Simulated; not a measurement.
# AgBr: what the settings do to the optical spectrum, part 2 of 2

Settings are changed, step by step, from a base run on AgBr. The cell comes from an older database entry, whose edges can differ from later determinations, mostly by under a per cent.

DFT, PBE, plane-wave PAW, default files, scalar-relativistic, independent-particle optical response without local fields.

So far, electronic dielectric constant ε∞, mean over x, y and z (by symmetry where fewer were run): step 2 (spectrum) 6.41.

The database entry behind the starting cell differs from later determinations by our own check (about 0.6 % short of the room-temperature cell), so it need not match the best structure at ambient conditions.

In doubt: masses and optical values from hybrid runs of this build are listed as unsure, which bears on optical spectra.

## 6. Spin-orbit coupling

Does spin-orbit coupling matter here? It needs spinor wave functions, so it costs several times more.

This step: DFT, PBE, plane-wave PAW, default files, with spin-orbit coupling, independent-particle optical response without local fields.

input.yaml reads:

```yaml
crystal:
  lattice:
    - [0.0, 2.87015, 2.87015]
    - [2.87015, 0.0, 2.87015]
    - [2.87015, 2.87015, 0.0]
  atoms:
    - { symbol: Ag, position: [0.0, 0.0, 0.0] }
    - { symbol: Br, position: [0.5, 0.5, 0.5] }
kpoints:
  mp_grid: { grid: [7, 7, 7] }
scf:
  occupations: { method: fixed }
hamiltonian:
  xc: pbe
  pseudopotentials: { kind: paw_fr }
magnetization:
  noncollinear: true
  spin_orbit: true
output:
  optics:
    e_range: [0, 20]
    de: 0.05
    sigma: 0.1
    nscf_kmesh: { grid: [8, 8, 8] }
    bands: { spectra_wanted_up_to: 20 }
```

On the command line:

```
$ dft run input.yaml --threads 4 --pin off --max-ram 8192MiB --backend cpu --events-out ev --progress --plain --runs-dir out
```

Numbers of over 12 decimals in the logs are rounded to 6 here.

The log of the run:

```text
[...]
Crystal: 2 atoms, lattice volume = 47.287 Å³
Basis set: ecut = 420 eV, 941 PW (Γ)
Bands: 34, of which v1, the nominal top of the filled ones, is band 26 counted from 1 (25 counted from 0)
[...]
k-points: 20 of 343
[...]
SCF 1 converged in 9 iterations: F = -10377.051889 eV  dr2 = 6.69e-12
[...]
SCF converged after 9 iterations
Magnetization: |M| = 0.0000 μB,  M = (+0.0000, +0.0000, +0.0000) μB
[...]
Free energy (F): -10377.051889 eV
[...]
Fermi energy:    8.221342 eV
[...]
(head of the table of spectra)
# eps_inf(xx yy zz) = 6.437321 6.437321 6.437321
# eps_inf_bands = all
# eps_inf_summed_bands(xx yy zz) = 6.342085 6.342085 6.342085
# eps_inf_completed(xx yy zz) = 6.437321 6.437321 6.437321
# k_sum = mesh_cells
# eps2_relative_error = 0.0012
# eps_inf_relative_error = 0.0038
# f_sum_n_eff(xx yy zz) = 15.152732 15.152732 15.152732 of n_electrons = 26.000000
# f_sum_n_eff_momentum_only(xx yy zz) = 11.590776 11.590776 11.590776
# n_bands = 74
# n_bands_set_by = photon_energy
# valid_up_to_ev = 30.242964
# evaluated_top_ev = 127.000000
# all_electron_strengths = true
# band_completion = completed
# lanczos_steps = 7
# wanted_up_to_ev = 20.000000
# change_inside_cells = 0.0004 (estimated)
```

Wall time 24 s (4 threads of Intel Xeon Platinum 8375C at 2.90GHz (Ice Lake), shared host); peak memory 1.2 GiB.

Numbers from this step:

```
electronic dielectric constant ε∞, mean over x, y and z (by symmetry where fewer were run)                                                          : 6.437
absorption onset, first axis (α over 10⁴ cm⁻¹, or the direct gap if that lies higher)                                                               : 2.428 eV
main peak of Im epsilon, first axis                                                                                                                 : 4.460 eV
photocurrent from vertical transitions in a film 500 nm thick on a perfect mirror (two passes), AM1.5G, no front reflection, all carriers collected : 6.874 mA/cm²
least direct gap on the mesh                                                                                                                        : 2.428 eV
bands summed                                                                                                                                        : 74
spectra valid up to                                                                                                                                 : 30.24 eV
electrons in the f-sum                                                                                                                              : 15.15
```

The runs together. Im ε against photon energy; read off at these points:

| photon energy (eV) | base run | spin-orbit coupling |
| --- | --- | --- |
| 2.00 | 0 | 0 |
| 2.50 | 0.0593 | 0.578 |
| 3.00 | 2.31 | 2.24 |
| 3.50 | 3.20 | 3.22 |
| 4.00 | 8.55 | 8.70 |
| 4.50 | 13.3 | 13.1 |
| 5.00 | 8.45 | 8 |
| 5.50 | 4.25 | 4.42 |
| 5.90 | 5.24 | 5.19 |
| 6.00 | 5.09 | 4.95 |
| 6.50 | 3.84 | 3.89 |
| 7.00 | 3.61 | 3.72 |
| 7.50 | 4.45 | 4.42 |
| 7.80 | 5.49 | 5.32 |
| 8.00 | 5.36 | 5.29 |
| 8.50 | 4.33 | 4.34 |
| 9.00 | 3.53 | 3.62 |
| 9.50 | 3.73 | 3.74 |
| 10.00 | 3.83 | 3.71 |
| 10.50 | 3.87 | 3.71 |
| 11.00 | 2.98 | 2.85 |
| 11.50 | 2.61 | 2.57 |
| 12.00 | 2.33 | 2.32 |
| 12.50 | 1.44 | 1.57 |
| 13.00 | 1.06 | 1.13 |
| 13.50 | 0.992 | 0.989 |
| 14.00 | 1.02 | 1.02 |
| 14.50 | 1.01 | 1.03 |
| 15.00 | 1.09 | 1.08 |
| 15.50 | 1.16 | 1.16 |
| 16.00 | 1.15 | 1.13 |
| 16.50 | 0.913 | 0.923 |
| 17.00 | 0.945 | 0.959 |
| 17.50 | 1.16 | 1.14 |
| 18.00 | 1.09 | 1.12 |
| 18.50 | 0.988 | 0.965 |
| 19.00 | 0.942 | 0.936 |
| 19.50 | 0.950 | 0.984 |
| 20.00 | 0.784 | 0.791 |

ε∞ goes from 6.41 to 6.44, the least direct gap goes from 2.61 to 2.43 eV, the onset goes from 2.61 to 2.43 eV and the main peak goes from 4.49 to 4.46 eV, at 5.6 times the base run's time.

## 7. Cost and result

Times are for 4 threads of Intel Xeon Platinum 8375C at 2.90GHz (Ice Lake), shared host. The runs compared:

| no. | run | electronic dielectric constant ε∞, mean over x, y and z (by symmetry where fewer were run) | least direct gap on the mesh (eV) | time | memory (GiB) |
| --- | --- | --- | --- | --- | --- |
| 1 | spectrum | 6.407 | 2.607 | 4.3 s | 0.69 |
| 2 | base functional on a coarse mesh, 7×7×7 (k not converged) | 6.244 | 2.604 | 1.1 s | 0.34 |
| 3 | hybrid HSE06 (k not converged) | 4.588 | 3.860 | 3.1 min | 1.0 |
| 4 | functional LDA | 6.940 | 2.309 | 4.3 s | 0.69 |
| 5 | spin-orbit coupling | 6.437 | 2.428 | 24 s | 1.2 |

## 8. Results

```json
{
  "electronic dielectric constant ε∞, mean over x, y and z (by symmetry where fewer were run) (independent particles)": "6.41",
  "absorption onset, first axis (α over 10⁴ cm⁻¹, or the direct gap if that lies higher)": "2.61 eV",
  "main peak of Im epsilon, first axis": "4.49 eV",
  "photocurrent from vertical transitions in a film 500 nm thick on a perfect mirror (two passes), AM1.5G, no front reflection, all carriers collected": "4.93 mA/cm²"
}
```

What this shows: ε∞ moves most in “hybrid HSE06, against base functional on a coarse mesh, 7×7×7” (-27 %) and “functional LDA” (+8 %). It changes by under 1 % in “spin-orbit coupling”. Lines 0.1 eV wide carry a tail of absorption under the direct gap, past the threshold already at 2.55 eV. Across the runs of step 7 the electronic dielectric constant ε∞, mean over x, y and z (by symmetry where fewer were run) runs from 4.59 (hybrid HSE06 (k not converged)) to 6.94 (functional LDA), while the wall time spans a factor of 170. Excitons and phonon-assisted transitions are missing, and so are local fields; PBE gaps are as a rule too small, which pulls the onset down and ε∞ up. In the base run ε includes the program's bounded estimate of what the bands above those summed add.

[Logs are printed without paths, hosts, clocks, repeated set-up lines and the standing remarks that a program may print on its own settings, such as how far it seeks lower states.]

[Hosts, paths, dates, database ids (printed as entryN), source tags and the programs' standing remarks are cut or masked in the printed files.]
